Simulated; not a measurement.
# Sb (R-3m, 2 atoms in the cell): zone-centre modes under pressure, part 2 of 3

Wanted: Grüneisen parameters and pressure coefficients of the modes of Sb (R-3m, 2 atoms in the cell).

DFT LDA, scalar-relativistic, plane waves, PAW; PAW set soft_1.

So far. Step 3 (Tight relaxation): The largest force component left is 0.32 meV/Å and the pressure is -0.001 GPa, within the tolerances set. The cell now holds 29.20 Å³/atom.

**4. Zone-centre response at rest**

The force constants come from the linear response of the density to a displacement.

The modes at rest are the reference of the series.

input.yaml reads:

```yaml
crystal:
  lattice:
    - [2.1477240466, 1.2399890565, 3.6543040131]
    - [-2.1477240466, 1.2399890565, 3.6543040131]
    - [0.0, -2.4799781129, 3.6543040131]
  atoms:
    - { symbol: Sb, position: [0.2358116615, 0.2358116615, 0.2358116615] }
    - { symbol: Sb, position: [0.7641883385, 0.7641883385, 0.7641883385] }
kpoints:
  mp_grid: { grid: [12, 12, 12] }
hamiltonian:
  xc: lda
  pseudopotentials: { kind: paw, paw: { folder: soft_1 }, xc_functional: pbe }
scf:
  occupations: { method: methfessel_paxton, width: 0.2 }
output:
  eigenvalues: true
phonons:
  method: dfpt
```

On the command line:

```bash
$ dft run input.yaml --threads 4 --pin off --max-ram 10240MiB --backend cpu --events-out ev --progress --plain --runs-dir out
```

Numbers of over 12 decimals in the logs are rounded to 6 here.

Output:

```text
[...]
Crystal: 2 atoms, lattice volume = 58.392 Å³
Basis set: ecut = 420 eV, 1153 PW (Γ), exchange–correlation on 60×60×60 points (8 copies of the dense FFT grid, shifted against one another)
Bands: 19, of which v1, the nominal top of the filled ones, is band 15 counted from 1 (14 counted from 0)
Symmetry: 12 space group operations
k-points: 476 of 1728 (irreducible under 2 space group operations, time reversal used)
[...]
SCF iter   1: F=—  HF=-12671.795154 eV  |F-HF|=—  |Δ(HF+E_count)|=         —  Δρ=1.50e-2  dr2=1.07e-1  ethr=3.10e-3  ⟨swp⟩=6.0  Hψ=48203  notcnv=0
[...]
SCF iter  11: F=-12671.767921 eV  HF=-12671.767921 eV  |F-HF|=1.82e-12  |Δ(HF+E_count)|=  1.82e-12  S|Δr|=    0.00e0  Δρ=5.94e-8  dr2=2.25e-12  ethr=1.00e-12  ⟨swp⟩=5.3  Hψ=39037  notcnv=0
SCF 1 converged in 11 iterations: F = -12671.767921 eV  dr2 = 2.25e-12
[...]
DFPT response loops at Γ: preconditioner auto → Kerker (q_TF=auto, 2.442 Å⁻¹) (partly filled bands, converged f_vac=0.000); β = 1.00, the filter's whole step (`scf.mixing.beta` (0.50) is not read by the response loops under this deck's `scf.mixing.preconditioner`; to damp them name `kerker` or `kerker_dos`, under which they read `scf.mixing.beta`, and type it under 1.00, their step now; both keys bind the ground state too); Broyden in place of MSR1
SCF converged after 11 iterations
[...]
Free energy (F): -12671.767921 eV
[...]
Internal energy: -12671.770317 eV  (E = F + TS)
E sigma→0 (E₀):  -12671.768520 eV
Entropy (-TS):   0.002396 eV (1.198 meV/atom)
Fermi energy:    10.434635 eV
[...]
--- Band table (eV; the first three rows and the last of 476) ---
  k-point 0: bands = [... 11 lower, 5.7020, 8.4766, 8.6096, 8.6096, 12.8161, 13.3041, 13.3041, 15.5267]
  k-point 1: bands = [... 11 lower, 5.3145, 8.4986, 8.6013, 8.8005, 12.7213, 13.0770, 13.0776, 15.2116]
  k-point 2: bands = [... 11 lower, 4.4305, 8.5196, 8.5862, 9.1720, 12.3473, 12.5164, 12.5379, 15.0543]
  k-point 475: bands = [... 11 lower, 1.1847, 9.1858, 9.1858, 9.9779, 10.4032, 10.4032, 11.4000, 17.8341]
--- Phonons (Γ-DFPT): 2 representative perturbations + reference, on 476 of 1728 k-points (Σ response iterations 6) ---
  k mesh reduced under 2 symmetry operations, with k and −k counted as one. Each operation leaves every solved perturbation unchanged. A smaller set is not used because it would not reduce the number of displacements times k-points to solve
  ASR residual: 3.341e-5 → 0.000e0 eV/Å²; symmetrization residual: 1.578e-5 eV/Å²
  ASR residual per site (eV/Å²): 3.34e-5 3.34e-5
  Γ frequencies (cm⁻¹): 0.00 0.00 0.00 91.14 91.14 142.51
  non-analytic LO–TO correction: not included (Born effective charges unavailable; polar crystals: no LO–TO splitting at Γ)
```

The job ended after 25 s (4 threads of Intel Xeon Platinum 8375C at 2.90GHz (Ice Lake), shared host; peak memory 1.7 GiB).

The column dr2 measures how far the density is from self-consistency, as an energy; F and HF (Harris–Foulkes) agree once it is small.

This step gave:

| Property | Result |
| --- | --- |
| sum-rule residual before enforcement | 3.34e-5 eV/Å² |
| point group | -3m |
| highest optical mode at the zone centre (no LO-TO term) | 142.5 cm⁻¹ |
| lowest optical zone-centre mode | 91.14 cm⁻¹ |

Patterns of degenerate modes are one choice out of their space. Modes at Γ:

```
mode  frequency (cm⁻¹)  symmetry
   1               0.0  acoustic
   2               0.0  acoustic
   3               0.0  acoustic
   4              91.1        Eg
   5              91.1        Eg
   6             142.5       A1g
```

Displacements in mode 5 (91.1 cm⁻¹), the largest set to 1:
```
Sb1  0.00  1.00  0.00
Sb2  0.00 -1.00  0.00
```

Displacements in mode 6 (142.5 cm⁻¹), the largest set to 1:
```
Sb1  0.00  0.00  1.00
Sb2  0.00  0.00 -1.00
```

Before it was imposed, the acoustic sum rule was missed by 3.3e-5 eV/Å². Small misses are needed for a sound result but don't prove that mesh and cutoff are converged. The lowest optical mode is real, 91.1 cm⁻¹.

**5. A member of the series: 1.06 times the volume at rest**

The cell is set to 1.06 times the volume at rest, and shape and atoms relax at that volume.

input.yaml, the sections that differ from step 4:

```yaml
crystal:
  lattice:
    - [2.1780377144, 1.2574906607, 3.7664890414]
    - [-2.1780377144, 1.2574906607, 3.7664890414]
    - [0.0, -2.5149813214, 3.7664890414]
  atoms:
    - { symbol: Sb, position: [0.2338093489, 0.2338093489, 0.2338093489] }
    - { symbol: Sb, position: [0.7661906511, 0.7661906511, 0.7661906511] }
output:
  forces: true
  stress: true
  eigenvalues: true
relax:
  adjacent_minimum: "off"
  f_tol: 0.001
  max_steps: 60
  cell: { stress_tol: 0.01, fix: [volume] }
# kpoints, hamiltonian, scf: as in step 4
# phonons: removed
```

Output:

```text
[...]
Crystal: 2 atoms, lattice volume = 61.895 Å³
Basis set: ecut = 420 eV, 1219 PW (Γ)
Bands: 19, of which v1, the nominal top of the filled ones, is band 15 counted from 1 (14 counted from 0)
Symmetry: 12 space group operations
[...]
k-points: 189 of 1728
[...]
k-point 188: bands = [... 11 lower, 0.7122, 8.3217, 8.3217, 9.0020, 9.7924, 9.7924, 10.6627, 16.5087]
--- Relaxed structure (5 steps of the walk, 5 accepted, 1 SCFs on fresh bases) ---
[...]
cell:  # Å, volume = 61.8954 Å³
    - [2.171184, 1.253534, 3.790305]
    - [-2.171184, 1.253534, 3.790305]
    - [0, -2.507068, 3.790305]
  atoms:
    - { symbol: Sb, position: [0.232815, 0.232815, 0.232815] }
    - { symbol: Sb, position: [0.767185, 0.767185, 0.767185] }
[key lines of the parts left out:]
SCF converged after 6 iterations
Free energy (F): -12671.741673 eV
Fermi energy:    9.535655 eV
P = ⅓ Tr σ = -2.2429 GPa (-22.429 kbar)
```

It took 12 s on 4 threads; peak memory 0.55 GiB.

Relaxation path:

| step | energy less that of the first step (eV) | largest force component (eV/Å) | pressure (GPa) | volume (Å³) |
| --- | --- | --- | --- | --- |
| 1 | 0.0000 | 0.0868 | -2.58 | 61.90 |
| 2 | -0.0008 | 0.0492 | -2.21 | 61.90 |
| 3 | -0.0012 | 0.0012 | -2.27 | 61.90 |
| 4 | -0.0013 | 0.0001 | -2.24 | 61.90 |
| 5 | -0.0013 | 0.0000 | -2.24 | 61.90 |
| 6* | -0.0013 | 0.0000 | -2.24 | 61.90 |

Relaxation steps marked * repeat the geometry before them on a plane-wave basis chosen anew for their cell, so energy and pressure can jump there.

Forces are held to the 12 operations that the run works with; a distortion that breaks them can't arise in this run.

```
conventional cell, symmetrised  before   after  change
                         a (Å)   4.356   4.342  -0.3 %
                         b (Å)   4.356   4.342  -0.3 %
                         c (Å)  11.299  11.371  +0.6 %
              volume (Å³/atom)   30.95   30.95  -0.0 %
```

The atoms that moved most (Å, as changes of fractional coordinates times the final cell):

| atom | dx | dy | dz | length |
| --- | --- | --- | --- | --- |
| Sb1 | 0.000 | 0.000 | -0.011 | 0.011 |
| Sb2 | 0.000 | 0.000 | 0.011 | 0.011 |

The relaxed structure:

```
Sb
1.0
     2.17118    1.25353    3.79031
    -2.17118    1.25353    3.79031
     0.00000   -2.50707    3.79031
Sb
2
Cartesian
  0.0000 0.0000 2.6473
  0.0000 0.0000 8.7236
```

Numbers from this step:

| Item | Value |
| --- | --- |
| pressure | -2.243 GPa |
| volume per atom | 30.95 Å³ |

The largest force component left is 0.0017 meV/Å, at a pressure of -2.24 GPa.

**6. Zone-centre modes of the member: 1.06 times the volume at rest**

The zone-centre modes follow for 1.06 times the volume at rest.

input.yaml, the sections that differ from step 5:

```yaml
crystal:
  lattice:
    - [2.1711841755, 1.2535337682, 3.7903050965]
    - [-2.1711841755, 1.2535337682, 3.7903050965]
    - [0.0, -2.5070675363, 3.7903050965]
  atoms:
    - { symbol: Sb, position: [0.2328148676, 0.2328148676, 0.2328148676] }
    - { symbol: Sb, position: [0.7671851324, 0.7671851324, 0.7671851324] }
output:
  eigenvalues: true
phonons:
  method: dfpt
# kpoints, hamiltonian, scf: as in step 5
# relax: removed
```

Output:

```text
[...]
Crystal: 2 atoms, lattice volume = 61.895 Å³
Basis set: ecut = 420 eV, 1219 PW (Γ), exchange–correlation on 64×64×64 points (8 copies of the dense FFT grid, shifted against one another)
Bands: 19, of which v1, the nominal top of the filled ones, is band 15 counted from 1 (14 counted from 0)
Symmetry: 12 space group operations
k-points: 476 of 1728 (irreducible under 2 space group operations, time reversal used)
[...]
SCF iter   1: F=—  HF=-12671.770922 eV  |F-HF|=—  |Δ(HF+E_count)|=         —  Δρ=1.49e-2  dr2=1.13e-1  ethr=3.10e-3  ⟨swp⟩=6.0  Hψ=47787  notcnv=0
[...]
SCF iter  11: F=-12671.741673 eV  HF=-12671.741673 eV  |F-HF|=0.00e0  |Δ(HF+E_count)|=  3.64e-12  S|Δr|=    0.00e0  Δρ=7.83e-8  dr2=4.37e-12  ethr=1.00e-12  ⟨swp⟩=6.0  Hψ=36746  notcnv=0
SCF 1 converged in 11 iterations: F = -12671.741673 eV  dr2 = 4.37e-12
[...]
SCF converged after 11 iterations
[...]
Free energy (F): -12671.741673 eV
[...]
Internal energy: -12671.743459 eV  (E = F + TS)
E sigma→0 (E₀):  -12671.742120 eV
Entropy (-TS):   0.001785 eV (0.893 meV/atom)
Fermi energy:    9.535655 eV
[...]
--- Band table (eV; the first three rows and the last of 476) ---
  k-point 0: bands = [... 11 lower, 4.5124, 7.6346, 7.8556, 7.8556, 11.6095, 12.2257, 12.2257, 14.8513]
  k-point 1: bands = [... 11 lower, 4.2083, 7.6629, 7.8364, 7.9518, 11.5843, 12.0131, 12.0576, 14.4741]
  k-point 2: bands = [... 11 lower, 3.4644, 7.6642, 7.7904, 8.2094, 11.3254, 11.5464, 11.6182, 14.2398]
  k-point 475: bands = [... 11 lower, 0.7122, 8.3217, 8.3217, 9.0020, 9.7924, 9.7924, 10.6627, 16.5087]
[...]
ASR residual: 3.020e-5 → 0.000e0 eV/Å²; symmetrization residual: 2.683e-5 eV/Å²
  ASR residual per site (eV/Å²): 3.02e-5 3.02e-5
  Γ frequencies (cm⁻¹): 0.00 0.00 0.00 105.87 105.87 148.50
[...]
```

Elapsed: 25 s, on 4 threads; peak memory 1.7 GiB; 93 s of CPU time.

This step gave:

```yaml
sum_rule_residual_before_enforcement: 3.02e-5 eV/Å²
highest_optical_mode_at_the_zone_centre_no_lo_to_term: 148.5 cm⁻¹
lowest_optical_zone_centre_mode: 105.9 cm⁻¹
```

Patterns of degenerate modes are one choice out of their space. Modes at Γ:

```
mode  frequency (cm⁻¹)  symmetry
   1               0.0  acoustic
   2               0.0  acoustic
   3               0.0  acoustic
   4             105.9        Eg
   5             105.9        Eg
   6             148.5       A1g
```

Displacements in mode 4 (105.9 cm⁻¹), the largest set to 1:
```
Sb1  0.00  1.00  0.00
Sb2  0.00 -1.00  0.00
```

Displacements in mode 6 (148.5 cm⁻¹), the largest set to 1:
```
Sb1  0.00  0.00 -1.00
Sb2  0.00  0.00  1.00
```

The lowest optical mode is real, 106 cm⁻¹, and the highest lies at 148.5 cm⁻¹.

For the highest optical mode at the zone centre (no LO-TO term), step 4 gave 143 cm⁻¹; this run, with volume ratio 1.06, gives 148 cm⁻¹ (+4 %).

**7. A member of the series: 0.9 times the volume at rest**

The cell is set to 0.9 times the volume at rest, and shape and atoms relax at that volume.

input.yaml, the sections that differ from step 6:

```yaml
crystal:
  lattice:
    - [2.0906797645, 1.2070545248, 3.4707961906]
    - [-2.0906797645, 1.2070545248, 3.4707961906]
    - [0.0, -2.4141090496, 3.4707961906]
  atoms:
    - { symbol: Sb, position: [0.2402011758, 0.2402011758, 0.2402011758] }
    - { symbol: Sb, position: [0.7597988242, 0.7597988242, 0.7597988242] }
output:
  forces: true
  stress: true
  eigenvalues: true
relax:
  adjacent_minimum: "off"
  f_tol: 0.001
  max_steps: 60
  cell: { stress_tol: 0.01, fix: [volume] }
# kpoints, hamiltonian, scf: as in step 6
# phonons: removed
```

Output:

```text
[...]
Crystal: 2 atoms, lattice volume = 52.553 Å³
Basis set: ecut = 420 eV, 989 PW (Γ)
Bands: 19, of which v1, the nominal top of the filled ones, is band 15 counted from 1 (14 counted from 0)
Symmetry: 12 space group operations
[...]
k-points: 189 of 1728
[...]
k-point 188: bands = [... 11 lower, 2.0646, 10.9254, 10.9254, 11.6583, 11.6583, 11.9923, 12.8698, 20.4767]
--- Relaxed structure (4 steps of the walk, 4 accepted, 1 SCFs on fresh bases) ---
[...]
cell:  # Å, volume = 52.5527 Å³
    - [2.093441, 1.208649, 3.461647]
    - [-2.093441, 1.208649, 3.461647]
    - [0, -2.417297, 3.461647]
  atoms:
    - { symbol: Sb, position: [0.241518, 0.241518, 0.241518] }
    - { symbol: Sb, position: [0.758482, 0.758482, 0.758482] }
[key lines of the parts left out:]
SCF converged after 6 iterations
Free energy (F): -12671.663440 eV
Fermi energy:    12.032264 eV
P = ⅓ Tr σ = 6.4172 GPa (64.172 kbar)
```

It took 8.4 s on 4 threads; peak memory 0.53 GiB; 32 s of CPU time.

Step by step:

| step | energy less that of the first step (eV) | largest force component (eV/Å) | pressure (GPa) | volume (Å³) |
| --- | --- | --- | --- | --- |
| 1 | 0.0000 | 0.0868 | 6.75 | 52.55 |
| 2 | -0.0011 | 0.0061 | 6.40 | 52.55 |
| 3 | -0.0012 | 0.0013 | 6.41 | 52.55 |
| 4 | -0.0012 | 0.0001 | 6.42 | 52.55 |
| 5* | -0.0012 | 0.0001 | 6.42 | 52.55 |

Relaxation steps marked * repeat the geometry before them on a plane-wave basis chosen anew for their cell, so energy and pressure can jump there.

The run keeps the 12 symmetry operations that it works with, so distortions that break them were not tested.

```
conventional cell, symmetrised  before   after  change
                         a (Å)   4.181   4.187  +0.1 %
                         b (Å)   4.181   4.187  +0.1 %
                         c (Å)  10.412  10.385  -0.3 %
              volume (Å³/atom)   26.28   26.28  +0.0 %
```

The atoms that moved most (Å, as changes of fractional coordinates times the final cell):

```csv
atom,dx,dy,dz,length
Sb1,0.000,0.000,0.014,0.014
Sb2,0.000,0.000,-0.014,0.014
```

Final coordinates:

```xyz
2
Lattice="2.0934 1.2086 3.4616 -2.0934 1.2086 3.4616 0.0000 -2.4173 3.4616" Properties=species:S:1:pos:R:3 pbc="T T T"
Sb    0.0000    0.0000    2.5082
Sb    0.0000    0.0000    7.8768
```

This step gave:

```yaml
pressure: 6.417 GPa
volume_per_atom: 26.28 Å³
```

The largest force component left is 0.14 meV/Å, at a pressure of 6.42 GPa.

(Continued in part 3 of 3.)

[Logs are printed without paths, hosts, clocks, repeated set-up lines and the standing remarks that a program may print on its own settings, such as how far it seeks lower states.]

[Hosts, paths, dates, database ids (printed as entryN), source tags and the programs' standing remarks are cut or masked in the printed files.]
